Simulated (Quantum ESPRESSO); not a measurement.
# Band extrema and thermoelectric coefficients of CuBiSeO, part 4 of 6

Aim: where do the bands of CuBiSeO have their extrema, how heavy are electrons and holes, and what Seebeck coefficient follows?

Quantum ESPRESSO 7.5; DFT LDA, scalar-relativistic, plane waves, PseudoDojo norm-conserving pseudopotentials.

So far, gap on the ground-state mesh (eV): step 2 (a first look on a coarse mesh) 0.112; step 3 (k-mesh 10×10×4, smearing width 0.002 Ry, SCF threshold 1.00e-12 …) 0.120.

In doubt: a PseudoDojo file used here is known to give poor structures and forces, which bears on pressures, cells, forces and phonons.

### Step 5. Locating the extrema

An extremum need not lie on a mesh point. Small steps around each candidate give slope and curvature, and a Newton step moves towards the true extremum.

Contents of bands.in:

```
 &control
  verbosity = 'high'
    calculation='bands',
    prefix='x',
    outdir='./tmp',
    pseudo_dir='./pseudo',
 /
 &system
  nbnd = 70
    ibrav=0,
    nat=8,
    ntyp=4,
    ecutwfc=92.0,
    occupations='smearing',
    smearing='gaussian',
    degauss=0.002,
 /
 &electrons
  diago_full_acc = .true.
  diago_thr_init = 1.0d-9
    conv_thr=1.0d-12,
    mixing_beta=0.7,
    electron_maxstep=100,
 /
ATOMIC_SPECIES
 Cu     63.5460  Cu.upf
 Bi    208.9804  Bi.upf
 Se     78.9710  Se.upf
 O      15.9990  O.upf
CELL_PARAMETERS angstrom
     3.949713000    0.000000000    0.000000000
     0.000000000    3.949713000    0.000000000
     0.000000000    0.000000000    9.067505000
ATOMIC_POSITIONS crystal
 Cu     0.000000000   0.000000000   0.500000000
 Cu     0.500000000   0.500000000   0.500000000
 Bi     0.000000000   0.500000000   0.860179000
 Bi     0.500000000   0.000000000   0.139821000
 Se     0.500000000   0.000000000   0.672824000
 Se     0.000000000   0.500000000   0.327176000
 O      0.500000000   0.500000000   0.000000000
 O      0.000000000   0.000000000   0.000000000
K_POINTS crystal
 57
   0.333333333  0.333333333 -0.500000000 1
   0.369632486  0.333333333 -0.500000000 1
   0.333333333  0.369632486 -0.500000000 1
   0.333333333  0.333333333 -0.416666667 1
   0.359000710  0.359000710 -0.500000000 1
   0.359000710  0.307665956 -0.500000000 1
   0.359000710  0.333333333 -0.441074435 1
   0.359000710  0.333333333 -0.558925565 1
      [... 49 more points cut here ...]
```

Launch:

```sh
$ OMP_NUM_THREADS=1 mpirun -n 4 pw.x -nk 4 -in bands.in > bands.out
```

Output:

```text
[banner, memory and clock lines left out]
Program PWSCF v.7.5

     Atomic positions and unit cell read from directory:
     ./tmp/x.save/

     Message from routine setup:
     using ibrav=0 with symmetry is DISCOURAGED, use correct ibrav instead

     G-vector sticks info

     bravais-lattice index     =            0
     lattice parameter (alat)  =       7.4639  a.u.
     unit-cell volume          =     954.5869 (a.u.)^3
     number of atoms/cell      =            8
     number of atomic types    =            4
     number of electrons       =       112.00
     number of Kohn-Sham states=           70
     kinetic-energy cutoff     =      92.0000  Ry
     charge density cutoff     =     368.0000  Ry
     Exchange-correlation= SLA  PW   NOGX NOGC
                           (   1   4   0   0   0   0   0)

     celldm(1)=   7.463876  celldm(2)=   0.000000  celldm(3)=   0.000000
     celldm(4)=   0.000000  celldm(5)=   0.000000  celldm(6)=   0.000000

     crystal axes: (cart. coord. in units of alat)
               a(1) = (   1.000000   0.000000   0.000000 )
               a(2) = (   0.000000   1.000000   0.000000 )
               a(3) = (   0.000000   0.000000   2.295738 )

     reciprocal axes: (cart. coord. in units 2 pi/alat)
               b(1) = (  1.000000  0.000000  0.000000 )
               b(2) = (  0.000000  1.000000  0.000000 )
               b(3) = (  0.000000  0.000000  0.435590 )

     PseudoPot. # 1 for Cu read from file:
     ./pseudo/Cu.upf
     Pseudo is Norm-conserving + core correction, Zval = 19.0
     Using radial grid of 1456 points,  6 beta functions with:
                l(1) =   0
                l(2) =   0
                l(3) =   1
                l(4) =   1
                l(5) =   2
                l(6) =   2

     PseudoPot. # 2 for Bi read from file:
     ./pseudo/Bi.upf
     Pseudo is Norm-conserving + core correction, Zval = 15.0
     Using radial grid of 1454 points,  6 beta functions with:
                l(1) =   0
                l(2) =   0
                l(3) =   1
                l(4) =   1
                l(5) =   2
                l(6) =   2

     PseudoPot. # 3 for Se read from file:
     ./pseudo/Se.upf
     Pseudo is Norm-conserving + core correction, Zval = 16.0
     Using radial grid of 1198 points,  6 beta functions with:
                l(1) =   0
                l(2) =   0
                l(3) =   1
                l(4) =   1
                l(5) =   2
                l(6) =   2

     PseudoPot. # 4 for O  read from file:
     ./pseudo/O.upf
     Pseudo is Norm-conserving + core correction, Zval =  6.0
     Using radial grid of  926 points,  5 beta functions with:
                l(1) =   0
                l(2) =   0
                l(3) =   1
                l(4) =   1
                l(5) =   2

     atomic species   valence    mass     pseudopotential
     Cu               19.00    63.54600     Cu( 1.00)
     Bi               15.00   208.98040     Bi( 1.00)
     Se               16.00    78.97100     Se( 1.00)
     O                 6.00    15.99900     O ( 1.00)

     16 Sym. Ops., with inversion, found ( 8 have fractional translation)

   Cartesian axes

     site n.     atom                  positions (alat units)
         1        Cu     tau(   1) = (   0.0000000   0.0000000   1.1478688  )
         2        Cu     tau(   2) = (   0.5000000   0.5000000   1.1478688  )
         3        Bi     tau(   3) = (   0.0000000   0.5000000   1.9747454  )
         4        Bi     tau(   4) = (   0.5000000   0.0000000   0.3209923  )
         5        Se     tau(   5) = (   0.5000000   0.0000000   1.5446274  )
         6        Se     tau(   6) = (   0.0000000   0.5000000   0.7511103  )
         7        O      tau(   7) = (   0.5000000   0.5000000   0.0000000  )
         8        O      tau(   8) = (   0.0000000   0.0000000   0.0000000  )

   Crystallographic axes

     site n.     atom                  positions (cryst. coord.)
         1        Cu     tau(   1) = (  0.0000000  0.0000000  0.5000000  )
         2        Cu     tau(   2) = (  0.5000000  0.5000000  0.5000000  )
         3        Bi     tau(   3) = (  0.0000000  0.5000000  0.8601790  )
         4        Bi     tau(   4) = (  0.5000000  0.0000000  0.1398210  )
         5        Se     tau(   5) = (  0.5000000  0.0000000  0.6728240  )
         6        Se     tau(   6) = (  0.0000000  0.5000000  0.3271760  )
         7        O      tau(   7) = (  0.5000000  0.5000000  0.0000000  )
         8        O      tau(   8) = (  0.0000000  0.0000000  0.0000000  )

     number of k points=    57  Gaussian smearing, width (Ry)=  0.0020
                       cart. coord. in units 2pi/alat
        k(    1) = (   0.3333333   0.3333333  -0.2177949), wk =   0.0350877
        k(    2) = (   0.3696325   0.3333333  -0.2177949), wk =   0.0350877
        k(    3) = (   0.3333333   0.3696325  -0.2177949), wk =   0.0350877
        k(    4) = (   0.3333333   0.3333333  -0.1814958), wk =   0.0350877
        k(    5) = (   0.3590007   0.3590007  -0.2177949), wk =   0.0350877
        k(    6) = (   0.3590007   0.3076660  -0.2177949), wk =   0.0350877
        [...]

                       cryst. coord.
        k(    1) = (   0.3333333   0.3333333  -0.5000000), wk =   0.0350877
        k(    2) = (   0.3696325   0.3333333  -0.5000000), wk =   0.0350877
        k(    3) = (   0.3333333   0.3696325  -0.5000000), wk =   0.0350877
        k(    4) = (   0.3333333   0.3333333  -0.4166667), wk =   0.0350877
        k(    5) = (   0.3590007   0.3590007  -0.5000000), wk =   0.0350877
        k(    6) = (   0.3590007   0.3076660  -0.5000000), wk =   0.0350877
        [...]

     Dense  grid:   113705 G-vectors     FFT dimensions: (  48,  48, 108)

     Dynamical RAM for                 wfc:      15.19 MB

     Dynamical RAM for     wfc (w. buffer):      15.19 MB

     Dynamical RAM for           str. fact:       6.94 MB

     Dynamical RAM for           local pot:       0.00 MB

     Dynamical RAM for          nlocal pot:      29.09 MB

     Dynamical RAM for                qrad:       6.16 MB

     Dynamical RAM for          rho,v,vnew:      10.90 MB

     Dynamical RAM for           G-vectors:       7.37 MB

     Dynamical RAM for          h,s,v(r/c):       0.90 MB

     Dynamical RAM for          <psi|beta>:       0.14 MB

     Dynamical RAM for                 psi:      30.39 MB

     Dynamical RAM for                hpsi:      30.39 MB

     Dynamical RAM for      wfcinit/wfcrot:      30.50 MB

     The potential is recalculated from file :
     ./tmp/x.save/charge-density

     Starting wfcs are   64 randomized atomic wfcs +    6 random wfcs

     Band Structure Calculation
     Davidson diagonalization with overlap

     Computing kpt #:     1  of    15 on this pool

     Computing kpt #:     2  of    15 on this pool

     Computing kpt #:     3  of    15 on this pool

     Computing kpt #:     4  of    15 on this pool

     Computing kpt #:     5  of    15 on this pool

     Computing kpt #:     6  of    15 on this pool

     Computing kpt #:     7  of    15 on this pool

     Computing kpt #:     8  of    15 on this pool

     Computing kpt #:     9  of    15 on this pool

     Computing kpt #:    10  of    15 on this pool

     Computing kpt #:    11  of    15 on this pool

     Computing kpt #:    12  of    15 on this pool

     Computing kpt #:    13  of    15 on this pool

     Computing kpt #:    14  of    15 on this pool

     Computing kpt #:    15  of    15 on this pool

     ethr =  1.00E-09,  avg # of iterations = 37.0

     End of band structure calculation

          k = 0.3333 0.3333-0.2178 ( 14234 PWs)   bands (ev):

   -98.9631 -98.9624 -56.8472 -56.8425 -56.8306 -56.8259 -56.8045 -56.8036
   -35.7671 -35.7671 -35.7670 -35.7670 -35.7667 -35.7667 -35.7549 -35.7549
   -35.7533 -35.7533 -11.6657 -11.6272 -11.4954 -11.4801 -11.4673 -11.4638
   -11.4566 -11.4556 -11.4487 -11.4479  -6.6804  -5.9932  -1.0899  -0.8922
     0.2610   0.9389   5.3608   6.1342   6.6083   6.8150   7.5772   7.6542
     8.1734   8.2367   8.6358   8.6524   9.0341   9.2619   9.5902   9.7107
     9.7845   9.8986  10.1393  10.2385  10.4725  10.9292  10.9924  11.3680
    12.5521  14.3954  14.4338  14.6135  15.5036  15.6709  16.2140  17.5072
    18.1482  18.9735  19.7233  19.7994  20.1617  20.8208

          k = 0.3696 0.3333-0.2178 ( 14224 PWs)   bands (ev):

   -98.9630 -98.9625 -56.8472 -56.8435 -56.8297 -56.8259 -56.8044 -56.8037
   -35.7671 -35.7671 -35.7670 -35.7670 -35.7667 -35.7667 -35.7549 -35.7549
   -35.7533 -35.7533 -11.6664 -11.6363 -11.4938 -11.4817 -11.4642 -11.4593
   -11.4572 -11.4528 -11.4486 -11.4471  -6.5880  -6.0349  -1.0238  -0.8695
     0.2479   0.8032   5.3922   6.0216   6.6355   6.8505   7.5652   7.6350
     8.0461   8.2176   8.6574   8.7278   8.9786   9.2697   9.5866   9.6721
     9.7907   9.8672  10.1315  10.2433  10.4273  10.8254  11.0086  11.3024
    12.5852  14.1860  14.4460  14.7282  15.2967  15.6751  16.4070  17.5368
    18.2213  18.9203  19.6421  19.8285  20.3977  21.0972

          k = 0.3333 0.3696-0.2178 ( 14224 PWs)   bands (ev):

[...]
18.2213  18.9203  19.6421  19.8285  20.3977  21.0972

          k = 0.3333 0.3333-0.1815 ( 14242 PWs)   bands (ev):

[...]
18.1265  18.9129  19.6870  19.9995  20.1767  20.8216

     [... levels at further points cut ...]
          k = 0.1667 0.1410 0.0257 ( 14231 PWs)   bands (ev):

   -98.9638 -98.9617 -56.8462 -56.8414 -56.8315 -56.8268 -56.8054 -56.8027
   -35.7670 -35.7670 -35.7670 -35.7670 -35.7668 -35.7668 -35.7552 -35.7551
   -35.7533 -35.7532 -11.6669 -11.5136 -11.5126 -11.5110 -11.4920 -11.4896
   -11.4729 -11.4569 -11.4513 -11.4362  -7.5435  -5.5804  -1.6507  -1.4401
     0.6543   2.2931   5.4879   6.2937   6.8035   7.4869   7.6285   7.9739
     8.3728   8.5191   8.6623   8.7394   8.9503   9.2646   9.4525   9.9362
    10.0626  10.3180  10.3420  10.3491  10.9474  11.2986  11.3938  11.9427
    13.2454  13.6952  13.9576  14.8655  15.3213  15.5183  16.5458  16.6702
    16.9557  17.8009  18.7741  19.2028  19.8490  21.1673

     XML data file, pseudopotentials, collected wavefunctions
```

The job ended after 2.8 min (4 MPI ranks of Arm Neoverse V1, shared host; peak memory 0.18 GiB; 11 min of CPU time).

### Step 6. Locating the extrema

Edit bands.in of step 5 so:

```diff
@@ -44,10 +44,10 @@
  57
-   0.333333333  0.333333333 -0.500000000 1
-   0.369632486  0.333333333 -0.500000000 1
-   0.333333333  0.369632486 -0.500000000 1
-   0.333333333  0.333333333 -0.416666667 1
-   0.359000710  0.359000710 -0.500000000 1
-   0.359000710  0.307665956 -0.500000000 1
-   0.359000710  0.333333333 -0.441074435 1
-   0.359000710  0.333333333 -0.558925565 1
+   0.337569421  0.337569421 -0.500000000 1
+   0.349669139  0.337569421 -0.500000000 1
+   0.337569421  0.349669139 -0.500000000 1
+   0.337569421  0.337569421 -0.472222222 1
+   0.346125214  0.346125214 -0.500000000 1
+   0.346125214  0.329013629 -0.500000000 1
+   0.346125214  0.337569421 -0.480358145 1
+   0.346125214  0.337569421 -0.519641855 1
       [... 49 more points cut here ...]
```

Output:

```text
[banner, memory and clock lines left out]
Program PWSCF v.7.5

     Atomic positions and unit cell read from directory:
     ./tmp/x.save/

     Message from routine setup:
     using ibrav=0 with symmetry is DISCOURAGED, use correct ibrav instead

     G-vector sticks info

     bravais-lattice index     =            0
     lattice parameter (alat)  =       7.4639  a.u.
     unit-cell volume          =     954.5869 (a.u.)^3
     number of atoms/cell      =            8
     number of atomic types    =            4
     number of electrons       =       112.00
[...]
k = 0.3376 0.3497-0.2178 ( 14228 PWs)   bands (ev):

[...]
18.1953  18.9484  19.6672  19.8210  20.3029  20.9910

          k = 0.3376 0.3376-0.2057 ( 14238 PWs)   bands (ev):

[...]
18.1661  18.9563  19.6883  19.8383  20.2202  20.8921

     [... levels at further points cut ...]
          k = 0.1753 0.1667 0.0086 ( 14218 PWs)   bands (ev):

[...]
10.0532  10.2898  10.3132  10.3195  10.9489  11.2323  11.4089  11.9801
    13.1183  13.8783  14.1276  14.7386  15.3457  15.5224  16.4960  16.7218
    16.9124  18.0529  18.9613  19.3256  19.5456  21.3140

     XML data file, pseudopotentials, collected wavefunctions
```

The job ended after 2.8 min (4 MPI ranks; peak memory 0.18 GiB).

(Continued in part 5 of 6.)

[Launcher and loader lines and one remark on files are left out of these logs.]

[Logs are printed without paths, hosts, clocks, repeated set-up lines and the standing remarks that a program may print on its own settings, such as how far it seeks lower states.]

[Hosts, paths, dates, database ids (printed as entryN), source tags and the programs' standing remarks are cut or masked in the printed files.]
